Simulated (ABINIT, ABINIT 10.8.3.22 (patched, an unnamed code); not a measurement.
## AlP (F-43m): one start, several treatments of the self-energy

How much does the gap of AlP (F-43m) depend on the approximation to the self-energy?

Main program and level: ABINIT 10.8.3.22 (patched build); PBE and many-body steps on it, plane waves.

Report form: the programs' logs are mostly left out.

The database entry behind the starting cell differs from later determinations by our own check (0.1 to 0.3 % short, probably kX units), so it need not match the best structure at ambient conditions.

### 1. Set-up

It takes space group F-43m (No. 216, cubic). Conventional cell: a = 5.451 Å, b = 5.451 Å, c = 5.451 Å, α = 90.00°, β = 90.00°, γ = 90.00°. Nearest to Al lie 4 P at 2.36 Å. Nearest to P lie 4 Al at 2.36 Å. Farther neighbours are not listed.

The cell and positions come from the Crystallography Open Database and are kept as given unless a step says otherwise.

### 2. Empty states on the mesh, 4×4×4 mesh, 290 bands

This step: ABINIT 10.8.3.22 (patched build); DFT, PBE, plane waves, norm-conserving pseudopotentials.

The sums over transitions need many empty states on a uniform mesh; this step solves for them.

run.abi reads:

```
acell 3*1.0 Angstrom
rprim 
  -0.000000000000 2.725500000000 2.725500000000
  2.725500000000 -0.000000000000 2.725500000000
  2.725500000000 2.725500000000 -0.000000000000
ntypat 2
znucl 13 15
natom 2
typat 1 2
xred 
  0.000000000000 0.000000000000 0.000000000000
  0.250000000000 0.250000000000 0.250000000000
pp_dirpath "pseudos"
pseudos "Al.upf, P.upf"
ecut 18
ngkpt 4 4 4
nshiftk 1
shiftk 0 0 0
kptopt 1
chksymbreak 0
iscf -2
irdden 1
istwfk *1
nband 290
nbdbuf 26
tolwfr 1e-09
nstep 60
prtvol 0
indata_prefix "in"
outdata_prefix "out"
tmpdata_prefix "tmp"
```

Started as:

```
abinit run.abi > log
```

It took 70 s on 1 MPI rank of Arm Neoverse V2, shared host; peak memory 0.09 GiB.

This step gave:

```yaml
gap: 1.564 eV
k_of_the_valence_top: 0, 0, 0
k_of_the_conduction_bottom: 0.5, 0.5, 0
least_direct_gap: 3.325 eV
k_points_computed: 8
lowest_point_of_the_top_converged_band_above_the_valence_top: 186.3599 eV
```

On this mesh the gap is 1.564 eV.

The density comes from a self-consistent run that is not shown.

### 3. Screening, 4×4×4 mesh, 110 bands, screening to 141.5 eV

The RPA dielectric matrix is built and inverted for each q.

This step: RPA screening on PBE, plane waves, norm-conserving pseudopotentials.

Edit run.abi of step 2 so:

```diff
@@ -20,10 +20,11 @@
 chksymbreak 0
-iscf -2
-irdden 1
 istwfk *1
-nband 290
-nbdbuf 26
-tolwfr 1e-09
-nstep 60
-prtvol 0
+occopt 1
+irdwfk 1
+optdriver 3
+nband 110
+ecuteps 5.2
+inclvkb 2
+awtr 1
+symchi 1
 indata_prefix "in"
```

Started as:

```
abinit run.abi > log
```

Run time: 16 s. Hardware: 1 MPI rank; peak memory 0.26 GiB.

This step gave:

```
ε∞ with local fields, on this mesh, along the program's q direction : 10.69
the same without local fields                                       : 12.17
plasma frequency                                                    : 16.51 eV
plane waves in the screening matrix                                 : 169
```

Local fields lower ε∞ by 12 %. On a Γ-centred mesh this coarse the value itself is usually too large, while a short band sum pulls it down.

### 4. G0W0, Godby-Needs plasmon pole

The self-energy is evaluated for the states that the input lists, and the levels follow from it, in one-shot runs by the linearised quasiparticle equation.

This step: G0W0 on PBE, plane waves, norm-conserving pseudopotentials.

Edit run.abi of step 3 so:

```diff
@@ -23,8 +23,17 @@
 irdwfk 1
-optdriver 3
+optdriver 4
 nband 110
+gwcalctyp 0
+ecutsigx 18
+symsigma 1
+nkptgw 2
+kptgw 
+  0.0000000000 0.0000000000 0.0000000000
+  0.5000000000 0.5000000000 0.0000000000
+bdgw 
+  2 8
+  3 6
 ecuteps 5.2
-inclvkb 2
-awtr 1
-symchi 1
+irdscr 1
+ppmodel 1
 indata_prefix "in"
```

Started as:

```
abinit run.abi > log
```

Wall time 15 s (1 MPI rank); peak memory 0.27 GiB.

This step gave:

* G0W0 gap on the points computed: 2.323 eV
* starting gap on the mesh: 1.564 eV
* k of the valence top: 0, 0, 0
* k of the conduction bottom: 0.5, 0.5, 0
* Z at the valence top: 0.766
* Z at the conduction bottom: 0.795
* least direct G0W0 gap on the computed points: 4.222 eV

The gap on the mesh goes from 1.56 eV to 2.32 eV, a correction of +0.76 eV.

### 5. G0W0, Engel-Farid plasmon pole

Edit run.abi of step 4 so:

```diff
@@ -37,3 +37,3 @@
 irdscr 1
-ppmodel 1
+ppmodel 4
 indata_prefix "in"
```

Started as:

```
abinit run.abi > log
```

Elapsed: 5.9 s, on 1 MPI rank; peak memory 0.26 GiB.

Numbers from this step:

| Property | Result |
| --- | --- |
| G0W0 gap on the points computed | 2.423 eV |
| starting gap on the mesh | 1.564 eV |
| k of the valence top | 0, 0, 0 |
| k of the conduction bottom | 0.5, 0.5, 0 |
| Z at the valence top | 0.775 |
| Z at the conduction bottom | 0.801 |
| least direct G0W0 gap on the computed points | 4.280 eV |

Against G0W0 in ABINIT (4×4×4 mesh, 110 bands, screening to 141.5 eV, Godby-Needs plasmon pole), the gap moves by +0.100 eV.

### 6. G0W0, von der Linden-Horsch plasmon pole

Edit run.abi of step 5 so:

```diff
@@ -37,3 +37,3 @@
 irdscr 1
-ppmodel 4
+ppmodel 3
 indata_prefix "in"
```

Started as:

```
abinit run.abi > log
```

The job ended after 6 s (1 MPI rank; peak memory 0.26 GiB).

Numbers from this step:

```
G0W0 gap on the points computed              : 2.307 eV
starting gap on the mesh                     : 1.564 eV
k of the valence top                         : 0, 0, 0
k of the conduction bottom                   : 0.5, 0.5, 0
least direct G0W0 gap on the computed points : 4.25 eV
```

Against G0W0 in ABINIT (4×4×4 mesh, 110 bands, screening to 141.5 eV, Godby-Needs plasmon pole), the gap moves by −0.016 eV.

### 7. One-shot COHSEX

This step: one-shot COHSEX on PBE, plane waves, norm-conserving pseudopotentials.

Edit run.abi of step 6 so:

```diff
@@ -25,3 +25,3 @@
 nband 110
-gwcalctyp 0
+gwcalctyp 7
 ecutsigx 18
@@ -37,3 +37,2 @@
 irdscr 1
-ppmodel 3
 indata_prefix "in"
```

Started as:

```
abinit run.abi > log
```

Elapsed: 1.6 s, on 1 MPI rank; peak memory 0.09 GiB.

Numbers from this step:

```yaml
quasiparticle_gap_on_the_points_computed: 3.202 eV
starting_gap_on_the_mesh: 1.564 eV
k_of_the_valence_top: 0, 0, 0
k_of_the_conduction_bottom: 0.5, 0.5, 0
least_direct_quasiparticle_gap_on_the_computed_points: 4.915 eV
```

Against G0W0 in ABINIT (4×4×4 mesh, 110 bands, screening to 141.5 eV, Godby-Needs plasmon pole), the gap moves by +0.879 eV.

### 8. One-shot Hartree-Fock

This step: one-shot Hartree-Fock on PBE, plane waves, norm-conserving pseudopotentials.

Edit run.abi of step 7 so:

```diff
@@ -24,4 +24,4 @@
 optdriver 4
-nband 110
-gwcalctyp 7
+nband 8
+gwcalctyp 5
 ecutsigx 18
@@ -35,4 +35,4 @@
   3 6
-ecuteps 5.2
-irdscr 1
+ixc_sigma 40
+fftgw 31
 indata_prefix "in"
```

Started as:

```
abinit run.abi > log
```

Run time: 1.4 s. Hardware: 1 MPI rank; peak memory 0.07 GiB.

Numbers from this step:

| Item | Value |
| --- | --- |
| quasiparticle gap on the points computed | 7.634 eV |
| starting gap on the mesh | 1.564 eV |
| k of the valence top | 0, 0, 0 |
| k of the conduction bottom | 0.5, 0.5, 0 |
| least direct quasiparticle gap on the computed points | 10.20 eV |

Against G0W0 in ABINIT (4×4×4 mesh, 110 bands, screening to 141.5 eV, Godby-Needs plasmon pole), the gap moves by +5.311 eV.

### 9. Screening, 4×4×4 mesh, 110 bands, screening to 141.5 eV

This step: RPA screening on PBE, plane waves, norm-conserving pseudopotentials.

Edit run.abi of step 8 so:

```diff
@@ -23,16 +23,14 @@
 irdwfk 1
-optdriver 4
-nband 8
-gwcalctyp 5
-ecutsigx 18
-symsigma 1
-nkptgw 2
-kptgw 
-  0.0000000000 0.0000000000 0.0000000000
-  0.5000000000 0.5000000000 0.0000000000
-bdgw 
-  2 8
-  3 6
-ixc_sigma 40
-fftgw 31
+optdriver 3
+nband 110
+ecuteps 5.2
+inclvkb 2
+awtr 1
+symchi 1
+gwcalctyp 2
+nfreqre 16
+freqremax 40 eV
+nfreqim 8
+spmeth 1
+nomegasf 120
 indata_prefix "in"
```

Started as:

```
abinit run.abi > log
```

Wall time 31 s (1 MPI rank); peak memory 0.32 GiB.

This step gave:

* ε∞ with local fields, on this mesh, along the program's q direction: 10.83
* the same without local fields: 12.35
* plasma frequency: 16.51 eV
* plane waves in the screening matrix: 169

### 10. G0W0, contour deformation

This step: G0W0 on PBE, plane waves, norm-conserving pseudopotentials.

Edit run.abi of step 9 so:

```diff
@@ -23,14 +23,16 @@
 irdwfk 1
-optdriver 3
+optdriver 4
 nband 110
+gwcalctyp 2
+ecutsigx 18
+symsigma 1
+nkptgw 2
+kptgw 
+  0.0000000000 0.0000000000 0.0000000000
+  0.5000000000 0.5000000000 0.0000000000
+bdgw 
+  2 8
+  3 6
 ecuteps 5.2
-inclvkb 2
-awtr 1
-symchi 1
-gwcalctyp 2
-nfreqre 16
-freqremax 40 eV
-nfreqim 8
-spmeth 1
-nomegasf 120
+irdscr 1
 indata_prefix "in"
```

Started as:

```
abinit run.abi > log
```

The job ended after 9.6 s (1 MPI rank; peak memory 0.34 GiB).

Numbers from this step:

| Item | Value |
| --- | --- |
| G0W0 gap on the points computed | 2.352 eV |
| starting gap on the mesh | 1.564 eV |
| k of the valence top | 0, 0, 0 |
| k of the conduction bottom | 0.5, 0.5, 0 |
| least direct G0W0 gap on the computed points | 4.245 eV |

Against G0W0 in ABINIT (4×4×4 mesh, 110 bands, screening to 141.5 eV, Godby-Needs plasmon pole), the gap moves by +0.029 eV.

### 11. The runs together

Times are wall times on 1 MPI rank of Arm Neoverse V2, shared host, good to a factor of about two. A run's time includes the screening step that it read.

```csv
run,mesh,bands,screening cutoff (eV),DFT gap (eV),gap on the mesh (eV),direct (eV),ε∞ used,time
"G0W0, Godby-Needs plasmon pole",4×4×4,110,141.5,1.564,2.323,4.222,10.69,31 s
"G0W0, Engel-Farid plasmon pole",4×4×4,110,141.5,1.564,2.423,4.280,10.69,22 s
"G0W0, von der Linden-Horsch plasmon pole",4×4×4,110,141.5,1.564,2.307,4.250,10.69,22 s
one-shot COHSEX,4×4×4,110,141.5,1.564,3.202,4.915,10.69,18 s
one-shot Hartree-Fock,4×4×4,-,-,1.564,7.634,10.204,-,1.4 s
"G0W0, contour deformation",4×4×4,110,141.5,1.564,2.352,4.245,10.83,40 s
```

### 12. What came out

```yaml
g0w0_godby_needs_plasmon_pole: 2.323 eV
g0w0_engel_farid_plasmon_pole: 2.423 eV
g0w0_von_der_linden_horsch_plasmon_pole: 2.307 eV
one_shot_cohsex: 3.202 eV
one_shot_hartree_fock: 7.634 eV
g0w0_contour_deformation: 2.352 eV
known_limits: not at the basis limit; coarse k mesh
```

What this shows: G0W0, Engel-Farid plasmon pole: +0.100 eV against G0W0, Godby-Needs plasmon pole. G0W0, von der Linden-Horsch plasmon pole: −0.016 eV against G0W0, Godby-Needs plasmon pole. One-shot COHSEX: +0.879 eV against G0W0, Godby-Needs plasmon pole. One-shot Hartree-Fock: +5.311 eV against G0W0, Godby-Needs plasmon pole. G0W0, contour deformation: +0.029 eV against G0W0, Godby-Needs plasmon pole. Bare exchange alone opens the gap to 7.63 eV; against G0W0, correlation takes back 5.31 eV. Static COHSEX lies above G0W0: it lacks the factor Z and overstates the Coulomb hole of the filled states. Bands and cutoff are finite, so the gap is not at the basis limit. The miss can reach some tenths of an eV and take either sign; the mesh is an error of its own. In the G0W0 runs levels were corrected at 2 k points alone, so a gap called «on the mesh» is the least over those, and an edge elsewhere would be missed. The 4×4×4 mesh is coarse for this cell, which bears on the long-range parts of exchange and screening.

[Paths, hosts, dates, memory and timing lines, banners, echoed tables and standing remarks are left out of the program output.]

[Logs are printed without paths, hosts, clocks, repeated set-up lines and the standing remarks that a program may print on its own settings, such as how far it seeks lower states.]

[Runs of the session that timed out or met a known fault of the program may be left out.]

[Hosts, paths, dates, database ids (printed as entryN), source tags and the programs' standing remarks are cut or masked in the printed files.]

[G0W0 gaps are taken among the corrected bands and points alone; a level outside them can change the order at an edge.]

[Where the unnamed code stands beside ABINIT at settings called matched, ABINIT's density can come from a denser mesh and the files from another edition; pairs whose starting gaps differed by over 0.03 eV were left out, so agreement reads better than it is.]
